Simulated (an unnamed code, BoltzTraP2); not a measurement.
**Strain and the band edges of PbS**

What does a small strain do to the gap and valleys of PbS? The cell was relaxed beforehand at this level; its volume lies 6.1 % under that of the starting entry.

Program: the unnamed code. Level of theory: DFT LDA, scalar-relativistic, plane waves, PAW. Results are calculated unless marked as measured.

## Step 1: The structure

Symmetry: P4/nmm, No. 129, tetragonal system. Conventional cell: a = 4.121 Å, b = 4.121 Å, c = 11.286 Å, α = 90.00°, β = 90.00°, γ = 90.00°. Nearest to Pb lie 5 S at 2.64 to 2.92 Å. Nearest to S lie 5 Pb at 2.64 to 2.92 Å. Farther neighbours and most contacts between anions are not listed.

## Step 2: Tighter thresholds

The runs that follow take small differences, which need a base closer to rest than an ordinary relaxation gives.

File input.yaml:

```yaml
crystal:
  lattice:
    - [11.2863325245, 0.0, 0.0]
    - [0.0, 2.9143167247, 2.9143238819]
    - [0.0, -2.9143167247, 2.9143238819]
  atoms:
    - { symbol: Pb, position: [0.6243724838, 0.2604593855, 0.7604593855] }
    - { symbol: Pb, position: [0.3756275162, 0.7604593855, 0.2604593855] }
    - { symbol: S, position: [0.609962427, 0.7605406145, 0.2605406145] }
    - { symbol: S, position: [0.390037573, 0.2605406145, 0.7605406145] }
kpoints:
  mp_grid: { grid: [4, 6, 6] }
hamiltonian:
  xc: lda
scf:
  occupations: { method: fixed }
output:
  forces: true
  stress: true
  eigenvalues: true
relax:
  adjacent_minimum: "off"
  f_tol: 0.001
  max_steps: 60
  cell: { stress_tol: 0.01 }
```

The run is started by

```console
$ dft run input.yaml --threads 2 --pin off --max-ram 5120MiB --backend cpu --events-out ev --progress --plain --runs-dir out
```

Numbers of over 12 decimals in the logs are rounded to 6 here.

What it wrote:

```text
Engine: dft, x86_64-unknown-linux-gnu
Pseudopotentials: kind: paw
Pseudopotential: Pb, paw, valence charge 14, recommended cutoff 420 eV (normal), Pb.paw
Pseudopotential: S, paw, valence charge 6, recommended cutoff 420 eV (normal), S.paw
Functional definition: SPW92
  exchange = slater_x
  correlation = pw_c
Crystal: 4 atoms, lattice volume = 191.716 Å³
Basis set: ecut = 420 eV, 3725 PW (Γ)
[...]
cell:  # Å, volume = 191.6727 Å³
    - [11.285560, 0.0, 0.0]
    - [0.0, 2.914094, 2.914094]
    - [0.0, -2.914094, 2.914094]
  atoms:
    - { symbol: Pb, position: [0.624575, 0.260468, 0.760468] }
    - { symbol: Pb, position: [0.375425, 0.760468, 0.260468] }
    - { symbol: S, position: [0.609763, 0.760532, 0.260532] }
    - { symbol: S, position: [0.390237, 0.260532, 0.760532] }
[key lines of the parts left out:]
SCF converged after 6 iterations
Free energy (F): -24945.379045 eV
Fermi energy:    1.847923 eV
P = ⅓ Tr σ = -0.0020 GPa (-0.020 kbar)
```

It took 29 s on 2 threads of Intel Xeon Platinum 8488C (Sapphire Rapids), shared host; peak memory 0.52 GiB; 57 s of CPU time.

Little changed from the start: no atom moved by 0.005 Å and no cell edge by 0.1 %.

This step gave:

```
free energy                         : -24945.3790 eV
pressure                            : -0.001955 GPa
energy per atom                     : -6236.3448 eV
volume per atom                     : 47.92 Å³
VBM k                               : -0.5, 0, 0.3333
CBM k                               : -0.5, 0, 0
gap on the ground-state mesh        : 1.806 eV
direct gap on the ground-state mesh : 1.983 eV
```

## Step 3: Effective masses

The curvature is taken from levels at small steps around each extremum, in 13 directions and at two step lengths.

File input.yaml:

```yaml
crystal:
  lattice:
    - [11.2855600394, 0.0, 0.0]
    - [0.0, 2.9140939507, 2.9140941383]
    - [0.0, -2.9140939507, 2.9140941383]
  atoms:
    - { symbol: Pb, position: [0.6245754127, 0.26046767, 0.76046767] }
    - { symbol: Pb, position: [0.3754245873, 0.76046767, 0.26046767] }
    - { symbol: S, position: [0.6097630425, 0.76053233, 0.26053233] }
    - { symbol: S, position: [0.3902369575, 0.26053233, 0.76053233] }
kpoints:
  mp_grid: { grid: [4, 6, 6] }
hamiltonian:
  xc: lda
scf:
  occupations: { method: gaussian, width: 0.01 }
  n_extra_bands: 10
output:
  eigenvalues: true
  eigenstates:
    kpoints:
      - [-0.5, 5.0e-09, 0.422317062]
      - [-0.485630779, 5.0e-09, 0.422317062]
      - [-0.5, 0.003710345, 0.418606722]
      - [-0.5, 0.003710345, 0.426027402]
      - [-0.489839426, 0.002623611, 0.419693456]
      - [-0.489839426, -0.002623601, 0.424940668]
      - [-0.489839426, 0.002623611, 0.424940669]
      - [-0.489839426, -0.002623602, 0.419693456]
      [... 257 more points cut here ...]
checkpoint:
  read: start.run
  write: ck
  compress: false
  write_wavefunctions: false
  write_every: 100000
```

What it wrote:

```text
[...]
Crystal: 4 atoms, lattice volume = 191.673 Å³
Basis set: ecut = 420 eV, 3725 PW (Γ)
Bands: 30, of which v1, the nominal top of the filled ones, is band 20 counted from 1 (19 counted from 0)
Symmetry: 4 space group operations
[...]
k-points: 39 of 144 (time reversal used)
[...]
--- Band table (eV; the first three rows and the last of 39) ---
  k-point 0: bands = [... 16 lower, -0.8499, 0.3147, 0.3147, 1.6711, 3.7933, 5.6673, 6.5913, 7.4207, ... 6 higher]
  k-point 1: bands = [... 16 lower, -0.4865, 0.5018, 0.8629, 1.5716, 3.9099, 5.6519, 5.9837, 6.4591, ... 6 higher]
  k-point 2: bands = [... 16 lower, 0.1744, 0.8744, 1.2725, 1.8470, 3.9714, 4.4016, 5.1023, 5.2509, ... 6 higher]
  k-point 38: bands = [... 16 lower, -1.2152, -1.2152, 0.3635, 0.3635, 6.0340, 6.0340, 7.1493, 7.1493, ... 6 higher]
[key lines of the parts left out:]
SCF converged after 3 iterations
Free energy (F): -24945.379045 eV
Fermi energy:    2.750725 eV
```

The job ended after 47 s (2 threads; peak memory 0.97 GiB).

Numbers from this step:

- gap: 1.471 eV
- least direct gap at the extrema: 1.478 eV

Principal masses from central differences at 0.008 and 0.03 1/Å; none where several bands meet, where no mass tensor could be fitted or where the gap at the point is too small for a parabola; further search points (duplicates, points on the flank of a listed extremum, points without a mass tensor) are left out. Band extrema:

```tsv
band	point	k1	k2	k3	valleys in the zone	degeneracy	E - E_VBM (eV)	direct gap there (eV)	m1 (m_e)	m2 (m_e)	m3 (m_e)	DOS mass of one valley (m_e)	conductivity mass (m_e)	non-parabolicity (1/eV)
conduction	(-0.5,0,0.42)	-0.5	0	0.4223	4	1	1.471	1.478	0.135	0.15	54.3	1.03	0.213	-
conduction	Z	-0.5	0	0	1	1	1.571	1.983	0.982	2.22	2.22	1.69	1.56	-
valence	(-0.5,0,0.41)	-0.5	0	0.4109	4	1	0	1.479	-	-	-	-	-	-
```

The refined gap is 1.471 eV, 334 meV under the value on the ground-state mesh, which misses an extremum. Spin–orbit coupling is left out, and with these heavy atoms it can move the edges and change the masses.

## Step 4: Strained cell: uniform, +0.5 %

Uniform scaling of the cell gives the volume potentials and the stiffness against it.

The cell differs from the one that the last finished run ended in (a 11.286 → 11.342 Å, b 4.121 → 4.142 Å, c 4.121 → 4.142 Å).

File input.yaml:

```yaml
crystal:
  lattice:
    - [11.3419878396, 0.0, 0.0]
    - [0.0, 2.9286644204, 2.9286646089]
    - [0.0, -2.9286644204, 2.9286646089]
  atoms:
    - { symbol: Pb, position: [0.6245754127, 0.26046767, 0.76046767] }
    - { symbol: Pb, position: [0.3754245873, 0.76046767, 0.26046767] }
    - { symbol: S, position: [0.6097630425, 0.76053233, 0.26053233] }
    - { symbol: S, position: [0.3902369575, 0.26053233, 0.76053233] }
kpoints:
  mp_grid: { grid: [2, 6, 6] }
hamiltonian:
  xc: lda
scf:
  occupations: { method: gaussian, width: 0.01 }
  n_extra_bands: 7
output:
  forces: true
  stress: true
  eigenvalues: true
  eigenstates:
    kpoints:
      - [0.5, -5.0e-09, -0.422317062]
      - [0.5, -0.422317062, -5.0e-09]
      - [0.5, 0.0, 0.0]
      - [0.5, -0.207065474, -0.308865716]
      - [0.5, -0.308865716, -0.207065474]
      - [0.5, 5.0e-09, -0.410926238]
      - [0.5, -0.410926238, 5.0e-09]
  write_potential: true
  volumetric_format: npy
relax:
  adjacent_minimum: "off"
  f_tol: 0.002
  max_steps: 30
```

What it wrote:

```text
[...]
--- Relaxed structure (5 steps of the walk, 5 accepted, 0 SCFs on fresh bases) ---
  F+E_penalty+E_count = -24945.37669510 eV   max|allowed force component| = 1.437e-3 eV/Å
  atoms:
    - { symbol: Pb, position: [0.623047, 0.260475, 0.760475] }
    - { symbol: Pb, position: [0.376953, 0.760475, 0.260475] }
    - { symbol: S, position: [0.609872, 0.760525, 0.260525] }
    - { symbol: S, position: [0.390128, 0.260525, 0.760525] }
[key lines of the parts left out:]
SCF converged after 4 iterations
Free energy (F): -24945.376695 eV
Fermi energy:    2.652943 eV
P = ⅓ Tr σ = -0.2584 GPa (-2.584 kbar)
```

Run time: 26 s. Hardware: 2 threads; peak memory 0.49 GiB.

Relaxation path:

```tsv
step	energy less that of the first step (eV)	largest force component (eV/Å)
1	0.0000	0.1119
2	-0.0002	0.0998
3	-0.0019	0.0044
4	-0.0019	0.0045
5	-0.0019	0.0014
```

The run keeps the 4 symmetry operations that it works with, so distortions that break them were not tested.

The atoms that moved most (Å):

```tsv
atom	dx	dy	dz	length
Pb2	0.017	0.000	0.000	0.017
Pb1	-0.017	0.000	0.000	0.017
```

The relaxed structure:

```cif
data_structure
_symmetry_space_group_name_H-M 'P 1'
_symmetry_Int_Tables_number 1
_cell_length_a 11.3420
_cell_length_b 4.1418
_cell_length_c 4.1418
_cell_angle_alpha 90.000
_cell_angle_beta 90.000
_cell_angle_gamma 90.000
_cell_volume 194.56
loop_
_atom_site_label
_atom_site_type_symbol
_atom_site_fract_x
_atom_site_fract_y
_atom_site_fract_z
_atom_site_occupancy
Pb1 Pb 0.62305 0.26048 0.76048 1
Pb2 Pb 0.37695 0.76048 0.26048 1
S3 S 0.60987 0.76052 0.26052 1
S4 S 0.39013 0.26052 0.76052 1
```

From the run's Fermi level; bands 1 to 20 are filled. Levels at the listed points:

```tsv
k1	k2	k3	band 18 (eV)	band 19 (eV)	band 20 (eV)	band 21 (eV)	band 22 (eV)	band 23 (eV)
0.5	0	-0.4223	-1.847	-1.374	-0.7183	0.7621	1.597	1.976
0.5	-0.4223	0	-1.847	-1.374	-0.7183	0.7621	1.597	1.976
0.5	0	0	-2.432	-2.432	-1.125	0.9453	3.769	3.821
0.5	-0.2071	-0.3089	-2.05	-1.943	-1.046	1.222	2.233	2.236
0.5	-0.3089	-0.2071	-2.05	-1.943	-1.046	1.222	2.233	2.236
0.5	0	-0.4109	-1.84	-1.415	-0.713	0.7708	1.676	1.994
0.5	-0.4109	0	-1.84	-1.415	-0.713	0.7708	1.676	1.994
```

The pressure is -0.26 GPa.

From the first step to the last the energy fell by 0.002 eV, and the largest move was 0.017 Å (Pb2 and 1 other atom alike).

## Step 5: Strained cell: uniform, -0.5 %

The opposite sign, so that central differences cancel the even orders.

The cell differs from the one that the last finished run ended in (a 11.342 → 11.229 Å, b 4.142 → 4.101 Å, c 4.142 → 4.101 Å).

Edit input.yaml of step 4 so:

```diff
@@ -2,5 +2,5 @@
   lattice:
-    - [11.3419878396, 0.0, 0.0]
-    - [0.0, 2.9286644204, 2.9286646089]
-    - [0.0, -2.9286644204, 2.9286646089]
+    - [11.2291322392, 0.0, 0.0]
+    - [0.0, 2.8995234809, 2.8995236676]
+    - [0.0, -2.8995234809, 2.8995236676]
   atoms:
```

What it wrote:

```text
[...]
Crystal: 4 atoms, lattice volume = 188.812 Å³
Basis set: ecut = 420 eV, 3653 PW (Γ)
Bands: 27, of which v1, the nominal top of the filled ones, is band 20 counted from 1 (19 counted from 0)
Symmetry: 4 space group operations
[...]
k-points: 26 of 72 (time reversal used)
[...]
--- Relaxed structure (4 steps of the walk, 4 accepted, 0 SCFs on fresh bases) ---
  F+E_penalty+E_count = -24945.37669225 eV   max|allowed force component| = 6.226e-4 eV/Å
  atoms:
    - { symbol: Pb, position: [0.626250, 0.260486, 0.760486] }
    - { symbol: Pb, position: [0.373750, 0.760486, 0.260486] }
    - { symbol: S, position: [0.609493, 0.760514, 0.260514] }
    - { symbol: S, position: [0.390507, 0.260514, 0.760514] }
[key lines of the parts left out:]
SCF converged after 5 iterations
Free energy (F): -24945.376692 eV
Fermi energy:    2.848486 eV
P = ⅓ Tr σ = 0.2661 GPa (2.661 kbar)
```

Run time: 22 s. Hardware: 2 threads; peak memory 0.47 GiB; 43 s of CPU time.

The steps of the relaxation:

```tsv
step	energy less that of the first step (eV)	largest force component (eV/Å)
1	0.0000	0.1159
2	-0.0003	0.0942
3	-0.0019	0.0055
4	-0.0020	0.0006
```

Forces are held to the 4 operations that the run works with; a distortion that breaks them can't arise in this run.

The atoms that moved most (Å):

```tsv
atom	dx	dy	dz	length
Pb1	0.019	0.000	0.000	0.019
Pb2	-0.019	0.000	0.000	0.019
```

Final coordinates:

```
Pb S
1.0
    11.22913    0.00000    0.00000
     0.00000    2.89952    2.89952
     0.00000   -2.89952    2.89952
Pb S
2 2
Cartesian
  7.0322 -1.4498 2.9603
  4.1969 1.4498 2.9603
  6.8441 1.4498 2.9605
  4.3851 -1.4498 2.9605
```

From the run's Fermi level; bands 1 to 20 are filled. Levels at the listed points:

```tsv
k1	k2	k3	band 18 (eV)	band 19 (eV)	band 20 (eV)	band 21 (eV)	band 22 (eV)	band 23 (eV)
0.5	0	-0.4223	-1.804	-1.317	-0.6315	0.8486	1.725	2.068
0.5	-0.4223	0	-1.804	-1.317	-0.6315	0.8486	1.725	2.068
0.5	0	0	-2.435	-2.435	-1.028	0.8563	3.76	3.863
0.5	-0.2071	-0.3089	-1.995	-1.893	-0.985	1.237	2.296	2.379
0.5	-0.3089	-0.2071	-1.995	-1.893	-0.985	1.237	2.296	2.379
0.5	0	-0.4109	-1.798	-1.359	-0.6239	0.8545	1.802	2.023
0.5	-0.4109	0	-1.798	-1.359	-0.6239	0.8545	1.802	2.023
```

The pressure is 0.27 GPa.

## Step 6: Strained cell: along x, +0.5 %

A stretch along x gives the potentials and stresses for that axis.

The cell differs from the one that the last finished run ended in (a 11.229 → 11.342 Å, b 4.101 → 4.121 Å, c 4.101 → 4.121 Å).

Edit input.yaml of step 5 so:

```diff
@@ -2,5 +2,5 @@
   lattice:
-    - [11.2291322392, 0.0, 0.0]
-    - [0.0, 2.8995234809, 2.8995236676]
-    - [0.0, -2.8995234809, 2.8995236676]
+    - [11.3419878396, 0.0, 0.0]
+    - [0.0, 2.9140939507, 2.9140941383]
+    - [0.0, -2.9140939507, 2.9140941383]
   atoms:
```

What it wrote:

```text
[...]
Crystal: 4 atoms, lattice volume = 192.631 Å³
Basis set: ecut = 420 eV, 3757 PW (Γ)
Bands: 27, of which v1, the nominal top of the filled ones, is band 20 counted from 1 (19 counted from 0)
Symmetry: 4 space group operations
[...]
k-points: 26 of 72 (time reversal used)
[...]
--- Relaxed structure (4 steps of the walk, 4 accepted, 0 SCFs on fresh bases) ---
  F+E_penalty+E_count = -24945.37903725 eV   max|allowed force component| = 1.226e-3 eV/Å
  atoms:
    - { symbol: Pb, position: [0.623930, 0.260478, 0.760478] }
    - { symbol: Pb, position: [0.376070, 0.760478, 0.260478] }
    - { symbol: S, position: [0.609250, 0.760522, 0.260522] }
    - { symbol: S, position: [0.390750, 0.260522, 0.760522] }
[key lines of the parts left out:]
SCF converged after 4 iterations
Free energy (F): -24945.379037 eV
Fermi energy:    2.719721 eV
P = ⅓ Tr σ = -0.0010 GPa (-0.010 kbar)
```

It took 21 s on 2 threads; peak memory 0.49 GiB; 40 s of CPU time.

Relaxation path:

```tsv
step	energy less that of the first step (eV)	largest force component (eV/Å)
1	0.0000	0.0728
2	-0.0004	0.0549
3	-0.0009	0.0030
4	-0.0009	0.0012
```

Forces are held to the 4 operations that the run works with; a distortion that breaks them can't arise in this run.

The relaxed structure:

```cif
data_structure
_symmetry_space_group_name_H-M 'P 1'
_symmetry_Int_Tables_number 1
_cell_length_a 11.3420
_cell_length_b 4.1212
_cell_length_c 4.1212
_cell_angle_alpha 90.000
_cell_angle_beta 90.000
_cell_angle_gamma 90.000
_cell_volume 192.63
loop_
_atom_site_label
_atom_site_type_symbol
_atom_site_fract_x
_atom_site_fract_y
_atom_site_fract_z
_atom_site_occupancy
Pb1 Pb 0.62393 0.26048 0.76048 1
Pb2 Pb 0.37607 0.76048 0.26048 1
S3 S 0.60925 0.76052 0.26052 1
S4 S 0.39075 0.26052 0.76052 1
```

From the run's Fermi level; bands 1 to 20 are filled. Levels at the listed points:

```tsv
k1	k2	k3	band 18 (eV)	band 19 (eV)	band 20 (eV)	band 21 (eV)	band 22 (eV)	band 23 (eV)
0.5	0	-0.4223	-1.829	-1.346	-0.6761	0.8006	1.655	2.018
0.5	-0.4223	0	-1.829	-1.346	-0.6761	0.8006	1.655	2.018
0.5	0	0	-2.439	-2.439	-1.084	0.9048	3.752	3.839
0.5	-0.2071	-0.3089	-2.027	-1.92	-1.018	1.229	2.26	2.301
0.5	-0.3089	-0.2071	-2.027	-1.92	-1.018	1.229	2.26	2.301
0.5	0	-0.4109	-1.823	-1.388	-0.67	0.8083	1.734	2.024
0.5	-0.4109	0	-1.823	-1.388	-0.67	0.8083	1.734	2.024
```

The relaxation ends 0.2 meV an atom lower, with a largest force component of 0.0012 eV/Å.

## Step 7: Strained cell: along x, -0.5 %

The opposite sign, so that central differences cancel the even orders.

The cell differs from the one that the last finished run ended in (a 11.342 → 11.229 Å).

Edit input.yaml of step 6 so:

```diff
@@ -2,3 +2,3 @@
   lattice:
-    - [11.3419878396, 0.0, 0.0]
+    - [11.2291322392, 0.0, 0.0]
     - [0.0, 2.9140939507, 2.9140941383]
```

What it wrote:

```text
[...]
Crystal: 4 atoms, lattice volume = 190.714 Å³
Basis set: ecut = 420 eV, 3685 PW (Γ)
Bands: 27, of which v1, the nominal top of the filled ones, is band 20 counted from 1 (19 counted from 0)
Symmetry: 4 space group operations
[...]
k-points: 26 of 72 (time reversal used)
[...]
--- Relaxed structure (4 steps of the walk, 4 accepted, 0 SCFs on fresh bases) ---
  F+E_penalty+E_count = -24945.37906024 eV   max|allowed force component| = 2.617e-4 eV/Å
  atoms:
    - { symbol: Pb, position: [0.625210, 0.260494, 0.760494] }
    - { symbol: Pb, position: [0.374790, 0.760494, 0.260494] }
    - { symbol: S, position: [0.610294, 0.760506, 0.260506] }
    - { symbol: S, position: [0.389706, 0.260506, 0.760506] }
[key lines of the parts left out:]
SCF converged after 5 iterations
Free energy (F): -24945.379060 eV
Fermi energy:    2.782237 eV
P = ⅓ Tr σ = -0.0015 GPa (-0.015 kbar)
```

It took 22 s on 2 threads; peak memory 0.49 GiB; 43 s of CPU time.

Step by step:

```tsv
step	energy less that of the first step (eV)	largest force component (eV/Å)
1	0.0000	0.0758
2	-0.0005	0.0518
3	-0.0009	0.0041
4	-0.0009	0.0003
```

Forces are held to the 4 operations that the run works with; a distortion that breaks them can't arise in this run.

Final coordinates:

```xyz
4
Lattice="11.2291 0.0000 0.0000 0.0000 2.9141 2.9141 0.0000 -2.9141 2.9141" Properties=species:S:1:pos:R:3
Pb    7.0206   -1.4570    2.9753
Pb    4.2086    1.4570    2.9753
S     6.8531    1.4570    2.9753
S     4.3761   -1.4570    2.9753
```

From the run's Fermi level; bands 1 to 20 are filled. Levels at the listed points:

```tsv
k1	k2	k3	band 18 (eV)	band 19 (eV)	band 20 (eV)	band 21 (eV)	band 22 (eV)	band 23 (eV)
0.5	0	-0.4223	-1.825	-1.343	-0.6731	0.8049	1.66	2.022
0.5	-0.4223	0	-1.825	-1.343	-0.6731	0.8049	1.66	2.022
0.5	0	0	-2.434	-2.434	-1.078	0.9009	3.781	3.843
0.5	-0.2071	-0.3089	-2.023	-1.917	-1.014	1.231	2.262	2.306
0.5	-0.3089	-0.2071	-2.023	-1.917	-1.014	1.231	2.262	2.306
0.5	0	-0.4109	-1.819	-1.385	-0.6669	0.8124	1.738	2.026
0.5	-0.4109	0	-1.819	-1.385	-0.6669	0.8124	1.738	2.026
```

The relaxation ends 0.2 meV an atom lower, with a largest force component of 2.6e-4 eV/Å.

## Step 8: Strained cell: along z, +0.5 %

A stretch along z gives the potentials and stresses for that axis.

The cell differs from the one that the last finished run ended in (a 11.229 → 11.286 Å, b 4.121 → 4.131 Å, c 4.121 → 4.131 Å, α 90.0 → 89.7°).

Edit input.yaml of step 7 so:

```diff
@@ -2,5 +2,5 @@
   lattice:
-    - [11.2291322392, 0.0, 0.0]
-    - [0.0, 2.9140939507, 2.9140941383]
-    - [0.0, -2.9140939507, 2.9140941383]
+    - [11.2855600394, 0.0, 0.0]
+    - [0.0, 2.9140939507, 2.9286646089]
+    - [0.0, -2.9140939507, 2.9286646089]
   atoms:
```

What it wrote:

```text
[...]
Crystal: 4 atoms, lattice volume = 192.631 Å³
Basis set: ecut = 420 eV, 3749 PW (Γ)
Bands: 27, of which v1, the nominal top of the filled ones, is band 20 counted from 1 (19 counted from 0)
Symmetry: 4 space group operations
[...]
k-points: 26 of 72 (time reversal used)
[...]
--- Relaxed structure (4 steps of the walk, 3 accepted, 0 SCFs on fresh bases) ---
  F+E_penalty+E_count = -24945.37791549 eV   max|allowed force component| = 2.298e-4 eV/Å
  atoms:
    - { symbol: Pb, position: [0.624122, 0.260472, 0.760472] }
    - { symbol: Pb, position: [0.375878, 0.760472, 0.260472] }
    - { symbol: S, position: [0.610070, 0.760528, 0.260528] }
    - { symbol: S, position: [0.389930, 0.260528, 0.760528] }
[key lines of the parts left out:]
SCF converged after 2 iterations
Free energy (F): -24945.377915 eV
Fermi energy:    2.717239 eV
P = ⅓ Tr σ = -0.1294 GPa (-1.294 kbar)
```

Elapsed: 20 s, on 2 threads; peak memory 0.49 GiB.

From the run's Fermi level; bands 1 to 20 are filled. Levels at the listed points:

```tsv
k1	k2	k3	band 18 (eV)	band 19 (eV)	band 20 (eV)	band 21 (eV)	band 22 (eV)	band 23 (eV)
0.5	0	-0.4223	-1.836	-1.359	-0.6955	0.7832	1.627	1.999
0.5	-0.4223	0	-1.836	-1.359	-0.6955	0.7832	1.627	1.999
0.5	0	0	-2.455	-2.411	-1.101	0.9232	3.775	3.832
0.5	-0.2071	-0.3089	-2.03	-1.956	-1.046	1.214	2.238	2.261
0.5	-0.3089	-0.2071	-2.03	-1.956	-1.046	1.214	2.238	2.261
0.5	0	-0.4109	-1.83	-1.4	-0.6898	0.7913	1.706	2.017
0.5	-0.4109	0	-1.83	-1.4	-0.6898	0.7913	1.706	2.017
```

(Part 1 of 2 ends here.)

[Launcher and loader lines and one remark on files are left out of these logs.]

[Logs are printed without paths, hosts, clocks, repeated set-up lines and the standing remarks that a program may print on its own settings, such as how far it seeks lower states.]

[Hosts, paths, dates, database ids (printed as entryN), source tags and the programs' standing remarks are cut or masked in the printed files.]
